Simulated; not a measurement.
## YCo3B2: parallel and opposed starts

Wanted: the moments of YCo3B2 and the energy of each order that was tried.

Method: PBEsol; plane-wave spin-polarised DFT, collinear, default PAW files, self-consistent single point.

**1. The starting structure**

It takes space group P6/mmm (No. 191, hexagonal). The conventional cell has a = 5.033 Å, b = 5.033 Å, c = 3.038 Å, α = 90.00°, β = 90.00°, γ = 120.00°. Nearest to Y lie 6 B at 2.91 Å and 12 Co at 2.94 Å and 2 Y at 3.04 Å. Nearest to Co lie 4 B at 2.10 Å and 4 Co at 2.52 Å and 4 Y at 2.94 Å. B has 6 Co at 2.10 Å and 3 B at 2.91 Å and 3 Y at 2.91 Å nearest. Farther neighbours are not listed.

**2. Start 1: ferro +++**

A self-consistent run from these starting moments shows which magnetic state they lead to.

All moments start parallel, the simplest order.

Input file input.yaml:

```yaml
crystal:
  lattice:
    - [5.033, 0.0, 0.0]
    - [-2.5165, 4.3587058572, 0.0]
    - [0.0, 0.0, 3.038]
  atoms:
    - { symbol: "Y", position: [0.0, 0.0, 0.0] }
    - { symbol: Co, position: [0.5, 0.0, 0.5], spin: 2.0 }
    - { symbol: Co, position: [0.5, 0.5, 0.5], spin: 2.0 }
    - { symbol: Co, position: [0.0, 0.5, 0.5], spin: 2.0 }
    - { symbol: B, position: [0.3333333333, 0.6666666667, 0.0] }
    - { symbol: B, position: [0.6666666667, 0.3333333333, 0.0] }
magnetization:
  spin_polarized: true
kpoints:
  mp_grid: { grid: [10, 10, 12] }
hamiltonian:
  xc: pbesol
scf:
  occupations: { method: fermi_dirac, width: 0.15 }
  lower_state_search: "off"
checkpoint:
  write: ground.run
  compress: false
  write_wavefunctions: false
  write_every: 100000
```

Command:

```bash
> dft run input.yaml --threads 4 --pin off --max-ram 8192MiB --backend cpu --events-out ev --progress --plain --runs-dir out
```

Numbers of over 12 decimals in the logs are rounded to 6 here.

Log:

```text
band count auto-derived: 46 (N_el = 68.0; filled up to band 34; 45 by the electrons, moments and atoms)
Engine: dft, x86_64-unknown-linux-gnu
Pseudopotentials: kind: paw
Pseudopotential: Y, paw, valence charge 11, recommended cutoff 420 eV (normal), Y.paw
Pseudopotential: Co, paw, valence charge 17, recommended cutoff 420 eV (normal), Co.paw
Pseudopotential: B, paw, valence charge 3, recommended cutoff 420 eV (normal), B.paw
Functional definition: PBEsol
  exchange = pbesol_x
  correlation = pbesol_c
Crystal: 6 atoms, lattice volume = 66.646 Å³
Basis set: ecut = 420 eV, 1301 PW (Γ)
Bands: 46, of which v1, the nominal top of the filled ones, is band 34 counted from 1 (33 counted from 0)
Symmetry: 24 space group operations
Space group: P6/mmm (ITA 191), of the structure as read, at distance tolerance 4.1e-5 Å
Magnetic group: BNS 191.233 (UNI 1463), of the structure as read, at distance tolerance 4.1e-5 Å
k-points: 98 of 1200
Non-local potential: Y, projectors of the file, l = 0: 3, l = 1: 2, l = 2: 2, l = 3: 1
Non-local potential: Co, projectors of the file, l = 0: 3, l = 1: 2, l = 2: 3, l = 3: 1
Non-local potential: B, projectors of the file, l = 0: 2, l = 1: 2, l = 2: 1
PAW form: soft (Blöchl's): semilocal exchange-correlation on the pseudo side does not see the compensation charge
PAW frozen core: Y, regenerated for the run's functional, and the local potential with it (the file was generated under x = pbe(κ = 0.804, μ = 0.219515), c = pbe(β = 0.066725))
PAW frozen core: Co, regenerated for the run's functional, and the local potential with it (the file was generated under x = pbe(κ = 0.804, μ = 0.219515), c = pbe(β = 0.066725))
PAW frozen core: B, regenerated for the run's functional, and the local potential with it (the file was generated under x = pbe(κ = 0.804, μ = 0.219515), c = pbe(β = 0.066725))
PAW one-centre angular grid: Y, 590 points (default); XC on 64 Gauss nodes
PAW one-centre angular grid: Co, 590 points (default); XC on 64 Gauss nodes
PAW one-centre angular grid: B, 110 points (default); XC on 64 Gauss nodes
Initial density: superposition of atomic densities (chi_scale 0.1, normalization cell, long waves kept (reshape's long-wave potential 0.00 eV rms))
Starting moments: Σ|m| = 6 μB on 3 of 6 sites
Initial wavefunctions: pseudopotential atomic-orbital guess
Functional: x = pbesol(κ = 0.804, μ = 0.123457), c = pbesol(β = 0.046)
SCF iter   1: F=—  HF=-19383.696400 eV  |F-HF|=—  |Δ(HF+E_count)|=         —  Δρ=1.63e-1 (↑1.63e-1 ↓5.91e-2)  dr2=1.96e1  dr2_m=2.39e0  M=3.127 μB ∫|m|=3.936 μB  β_m=0.30  ethr=3.10e-3  ⟨swp⟩=5.6  Hψ=30354  notcnv=0  defer=20
preconditioner: auto → Kerker (q_TF=auto, 2.737 Å⁻¹)  [metal: Δε(μ)=0.005 eV  Ē_g=9.945 eV  σ=0.150 eV  W_gap=0.01  n_scr=26 (ndim 8)  ℏωp=29.5 eV  f_vac=0.000  D(μ)=5.90/eV (n_scr^D=68)]
spin=Collinear: Kerker preconditioning applied to the charge; magnetization (m = ρ↑ − ρ↓) channel mixes plain (no charge-response kernel on spin).
SCF iter   2: F=—  HF=-19382.330385 eV  |F-HF|=—  |Δ(HF+E_count)|=    1.37e0  Δρ=1.22e-1 (↑4.67e-2 ↓1.22e-1)  dr2=3.66e0  dr2_m=4.08e0  M=1.860 μB ∫|m|=2.855 μB  β_m=0.30  ethr=3.10e-3  ⟨swp⟩=2.8  Hψ=19866  notcnv=0  defer=203
SCF iter   3: F=—  HF=-19382.199402 eV  |F-HF|=—  |Δ(HF+E_count)|=   1.31e-1  Δρ=6.46e-2 (↑6.46e-2 ↓5.92e-2)  dr2=3.14e-1  dr2_m=2.25e0  M=1.792 μB ∫|m|=2.790 μB  β_m=0.30  ethr=3.10e-3  ⟨swp⟩=2.0  Hψ=14555  notcnv=0  defer=312
SCF iter   4: F=—  HF=-19382.403372 eV  |F-HF|=—  |Δ(HF+E_count)|=   2.04e-1  Δρ=6.28e-2 (↑4.39e-2 ↓6.28e-2)  dr2=3.00e-1  dr2_m=1.70e0  M=1.535 μB ∫|m|=2.491 μB  β_m=0.30  ethr=4.61e-4  ⟨swp⟩=2.0  Hψ=17406  notcnv=0  defer=312
SCF iter   5: F=—  HF=-19382.448418 eV  |F-HF|=—  |Δ(HF+E_count)|=   4.50e-2  Δρ=5.02e-2 (↑3.90e-2 ↓5.02e-2)  dr2=1.37e-1  dr2_m=1.21e0  M=1.365 μB ∫|m|=2.270 μB  β_m=0.30  ethr=4.41e-4  ⟨swp⟩=2.3  Hψ=12975  notcnv=0  defer=294
SCF iter   6: F=—  HF=-19382.502928 eV  |F-HF|=—  |Δ(HF+E_count)|=   5.45e-2  Δρ=3.91e-2 (↑3.91e-2 ↓3.44e-2)  dr2=6.75e-3  dr2_m=8.24e-1  M=1.257 μB ∫|m|=2.108 μB  β_m=0.30  ethr=2.01e-4  ⟨swp⟩=2.2  Hψ=12567  notcnv=0  defer=292
SCF iter   7: F=—  HF=-19382.559501 eV  |F-HF|=—  |Δ(HF+E_count)|=   5.66e-2  Δρ=3.24e-2 (↑3.24e-2 ↓3.11e-2)  dr2=7.70e-4  dr2_m=6.16e-1  M=1.131 μB ∫|m|=1.924 μB  β_m=0.30  ethr=9.92e-6  ⟨swp⟩=2.1  Hψ=14005  notcnv=0  defer=292
SCF iter   8: F=—  HF=-19382.602052 eV  |F-HF|=—  |Δ(HF+E_count)|=   4.26e-2  Δρ=2.90e-2 (↑2.90e-2 ↓2.55e-2)  dr2=6.51e-3  dr2_m=4.52e-1  M=1.034 μB ∫|m|=1.769 μB  β_m=0.30  ethr=1.13e-6  ⟨swp⟩=2.1  Hψ=15940  notcnv=0  defer=292
Mixer restart at iter 8: flushing history
spin-set hold released at iteration 8 (site moments contracting): the magnetisation degrees of freedom join the quasi-Newton model from the next iteration; the mixer history was flushed
SCF iter   9: F=—  HF=-19382.630075 eV  |F-HF|=—  |Δ(HF+E_count)|=   2.80e-2  Δρ=2.42e-2 (↑2.38e-2 ↓2.42e-2)  dr2=1.89e-4  dr2_m=3.52e-1  M=0.935 μB ∫|m|=1.613 μB  β_m=0.35  ethr=1.13e-6  ⟨swp⟩=2.1  Hψ=14130  notcnv=0  defer=290
[...]
SCF iter  12: F=—  HF=-19382.739283 eV  |F-HF|=—  |Δ(HF+E_count)|=   6.97e-3  Δρ=4.31e-3 (↑1.31e-3 ↓4.31e-3)  dr2=1.12e-2  dr2_m=2.75e-3  M=0.151 μB ∫|m|=0.277 μB  β_m=0.86  ethr=2.77e-7  ⟨swp⟩=2.2  Hψ=17146  notcnv=0  defer=277
SCF iter  13: F=—  HF=-19382.742276 eV  |F-HF|=—  |Δ(HF+E_count)|=   2.99e-3  Δρ=2.11e-3 (↑2.11e-3 ↓9.23e-4)  dr2=4.08e-3  dr2_m=3.30e-4  M=0.055 μB ∫|m|=0.083 μB  β_m=0.93  ethr=2.77e-7  ⟨swp⟩=2.5  Hψ=17649  notcnv=0  defer=277
SCF iter  14: F=—  HF=-19382.742377 eV  |F-HF|=—  |Δ(HF+E_count)|=   1.01e-4  Δρ=6.56e-4 (↑4.13e-4 ↓6.56e-4)  dr2=4.91e-4  dr2_m=1.56e-5  M=-0.001 μB ∫|m|=0.005 μB  β_m=0.79  ethr=2.77e-7  ⟨swp⟩=2.1  Hψ=15678  notcnv=0  defer=277
SCF iter  15: F=—  HF=-19382.742306 eV  |F-HF|=—  |Δ(HF+E_count)|=   7.17e-5  Δρ=2.46e-4 (↑2.46e-4 ↓3.46e-5)  dr2=3.17e-5  dr2_m=8.88e-6  M=-0.005 μB ∫|m|=0.011 μB  β_m=0.90  ethr=2.77e-7  ⟨swp⟩=2.2  Hψ=12728  notcnv=0  defer=277
SCF iter  16: F=—  HF=-19382.742316 eV  |F-HF|=—  |Δ(HF+E_count)|=   9.97e-6  Δρ=6.98e-5 (↑6.98e-5 ↓2.33e-5)  dr2=3.33e-6  dr2_m=4.60e-7  M=-0.001 μB ∫|m|=0.002 μB  β_m=0.85  ethr=4.67e-8  ⟨swp⟩=1.5  Hψ=9897  notcnv=0  defer=277
iter 17 did not close the SCF: its close was put off for a magnetic moment that had not settled (scf_convergence_deferred on its scf_iter line)
SCF iter  17: F=-19382.742315 eV  HF=-19382.742315 eV  |F-HF|=1.25e-8  |Δ(HF+E_count)|=   8.39e-8  Δρ=4.62e-6 (↑4.50e-6 ↓4.62e-6)  dr2=2.54e-9  dr2_m=1.03e-8  M=0.000 μB ∫|m|=0.000 μB  β_m=0.93  ethr=1.47e-10  ⟨swp⟩=2.0  Hψ=24372  notcnv=0
iter 18 did not close the SCF: its close was put off for a magnetic moment that had not settled (scf_convergence_deferred on its scf_iter line)
SCF iter  18: F=-19382.742316 eV  HF=-19382.742316 eV  |F-HF|=5.93e-10  |Δ(HF+E_count)|=   2.07e-8  Δρ=2.12e-6 (↑1.17e-6 ↓2.12e-6)  dr2=2.30e-9  dr2_m=1.04e-9  M=-0.000 μB ∫|m|=0.000 μB  β_m=0.96  ethr=3.74e-12  ⟨swp⟩=1.0  Hψ=25766  notcnv=0
SCF iter  19: F=-19382.742316 eV  HF=-19382.742316 eV  |F-HF|=2.55e-11  |Δ(HF+E_count)|=   1.83e-9  Δρ=2.38e-7 (↑2.38e-7 ↓2.29e-7)  dr2=6.78e-12  dr2_m=2.98e-11  M=-0.000 μB ∫|m|=0.000 μB  ethr=3.38e-12  ⟨swp⟩=1.0  Hψ=22330  notcnv=0
WARN: the starting moments were not kept: the SCF closed with an absolute magnetisation of 1.3e-5 μB, where they sum to 6 μB in size (3 sites). That is at most 0.1 of that sum. Measured as dr2_m measures the in/out step, that magnetisation stands 5.8e-11 eV from none, at or under the dr2_threshold of 1.0e-7 eV: it is no larger than a step whose dr2_m would equal this threshold. The system may hold no moment; this SCF [...]
SCF 1 converged in 19 iterations: F = -19382.742316 eV  dr2 = 6.78e-12
  greatest PAW one-centre occupation: 1.000 electrons in one spin orbital (limit 2), on the Co atom at site 3 (counted from 0), in its partial waves of l = 0
SCF converged after 19 iterations
Magnetization: -0.0000 μB (34.0000 up, 34.0000 down)
Absolute magnetization: 0.0000 μB (∫|ρ↑−ρ↓|, with the PAW one-centre terms)
Spin contamination: 0.0000 ħ² per cell (⟨S²⟩ above its minimum at these occupations)
Per-site moments (μB) at R_I (Å): [(1.354833984872763e-6, 1.198644), (-2.2447744079376076e-6, 0.867063), (-2.2447744077108285e-6, 0.867063), (-2.24477440802025e-6, 0.867063), (7.950840309231307e-8, 0.867063), (7.950840304596091e-8, 0.867063)]
Free energy (F): -19382.742316 eV
Harris-Foulkes:  -19382.742316 eV  (|F-HF|=2.55e-11)
Internal energy: -19382.458031 eV  (E = F + TS)
E sigma→0 (E₀):  -19382.600173 eV
Entropy (-TS):   -0.284285 eV (-47.381 meV/atom)
Fermi energy:    15.747959 eV
--- Per-component energies (eV) ---
  E_band       = -853.433806
  E_kinetic    = 1770.852904
  E_local      = -10836.698734  (includes V_loc(G=0)·N_el)
  E_nonlocal   = 1436.847382
  E_hartree    = 4594.239564
  E_xc         = -713.144018
  E_vxc        = -893.621414  (∫ρ·V_xc dr)
  E_paw        = -7370.190740  (= ΣΔE_a)
  E_vpaw       = -1519.293431  (= ΣTr[D̂ρ^β])
  E_aug_tail   = 0.000133  (compensation charges beyond the density's cutoff)
  E_ewald      = -8265.107974
  E_core_change = 0.743452  (= ΣΔE_core)
  E_smearing   = -0.284285  (= −TS)
  E_closure    = 0.000000  (closes the sum)
  Σ components = -19382.742316   (vs F -19382.742316, Δ=0.00e0)
```

Wall time 10 s (4 threads of Intel Xeon Platinum 8488C (Sapphire Rapids), shared host); peak memory 0.71 GiB; 39 s of CPU time.

Reading the cycles: dr2 is the Hartree energy of the density residual (eV), the measure of convergence; HF is the Harris–Foulkes estimate of the energy, which meets the free energy F at convergence.

The site moment vanishes on all atoms.

The run ends non-magnetic by the rule used here (no moment over 0.15 μB; the largest is 0.000).

**3. Run 2 (ferri ++−)**

Now an order with opposed moments, at the same cutoff and smearing.

input.yaml, as its differences from that of step 2:

```diff
@@ -9,3 +9,3 @@
     - { symbol: Co, position: [0.5, 0.5, 0.5], spin: 2.0 }
-    - { symbol: Co, position: [0.0, 0.5, 0.5], spin: 2.0 }
+    - { symbol: Co, position: [0.0, 0.5, 0.5], spin: -2.0 }
     - { symbol: B, position: [0.3333333333, 0.6666666667, 0.0] }
```

Log:

```text
[...]
Crystal: 6 atoms, lattice volume = 66.646 Å³
Basis set: ecut = 420 eV, 1301 PW (Γ)
Bands: 46, of which v1, the nominal top of the filled ones, is band 34 counted from 1 (33 counted from 0)
Symmetry: 8 space group operations
[...]
k-points: 217 of 1200
[...]
Starting moments: Σ|m| = 6 μB on 3 of 6 sites
[...]
SCF iter   1: F=—  HF=-19383.885978 eV  |F-HF|=—  |Δ(HF+E_count)|=         —  Δρ=1.36e-1 (↑1.36e-1 ↓1.03e-1)  dr2=1.95e1  dr2_m=2.04e0  M=1.072 μB ∫|m|=3.942 μB  β_m=0.30  ethr=3.10e-3  ⟨swp⟩=5.6  Hψ=67990  notcnv=0  defer=102
[...]
SCF iter  24: F=-19382.742315 eV  HF=-19382.742316 eV  |F-HF|=1.34e-8  |Δ(HF+E_count)|=  7.60e-10  Δρ=2.64e-6 (↑2.46e-6 ↓2.64e-6)  dr2=1.45e-8  dr2_m=2.35e-11  M=-0.000 μB ∫|m|=0.000 μB  ethr=5.42e-12  ⟨swp⟩=1.0  Hψ=48989  notcnv=0
[...]
SCF 1 converged in 24 iterations: F = -19382.742315 eV  dr2 = 1.45e-8
[...]
SCF converged after 24 iterations
Magnetization: -0.0000 μB (34.0000 up, 34.0000 down)
Absolute magnetization: 0.0000 μB (∫|ρ↑−ρ↓|, with the PAW one-centre terms)
[...]
Per-site moments (μB) at R_I (Å): [(3.440310966471433e-7, 1.198644), (-2.3319013355138e-6, 0.867063), (-2.331901335627232e-6, 0.867063), (-3.938541133012368e-6, 0.867063), (-5.943163314534684e-8, 0.867063), (-5.9431633154976666e-8, 0.867063)]
Free energy (F): -19382.742315 eV
[...]
Internal energy: -19382.458031 eV  (E = F + TS)
E sigma→0 (E₀):  -19382.600173 eV
Entropy (-TS):   -0.284284 eV (-47.381 meV/atom)
Fermi energy:    15.747951 eV
[...]
```

Run time: 26 s. Hardware: 4 threads; peak memory 1.1 GiB; 1.7 min of CPU time.

The site moment vanishes on all atoms.

The run ends non-magnetic by the rule used here (no moment over 0.15 μB; the largest is 0.000).

**4. Outcome**

| Item | Value |
| --- | --- |
| lowest state found | non-magnetic |
| starts that kept a moment | 0 of 2 |

**Reading.** None of the 2 starts keeps a moment, so these runs find no magnetism at this level; orders in larger cells may still exist. The runs' energies spread over under 0.001 meV an atom.

**Limits.** Only free energies at a smearing of 0.15 eV are compared; with states at the Fermi level the differences shift at zero width. Only 1 distinct end states were reached, which is no proof of the ground state: further patterns and wavevectors are not in the ranking. The cell is a database entry; whether it is the phase that this substance takes at low temperature was not checked, so the results belong to this structure alone. The program's own search for lower states was off in the run that this rests on.

[Logs and program files are shortened in this print: banners, set-up blocks, solver, clock and traceback lines can be left out without a mark of their own.]

[Logs are printed without paths, hosts, clocks, repeated set-up lines and the standing remarks that a program may print on its own settings, such as how far it seeks lower states.]

[Hosts, paths, dates, database ids (printed as entryN), source tags and the programs' standing remarks are cut or masked in the printed files.]

[Where a cell is said to come from a database of computed structures, the database is the Materials Project.]
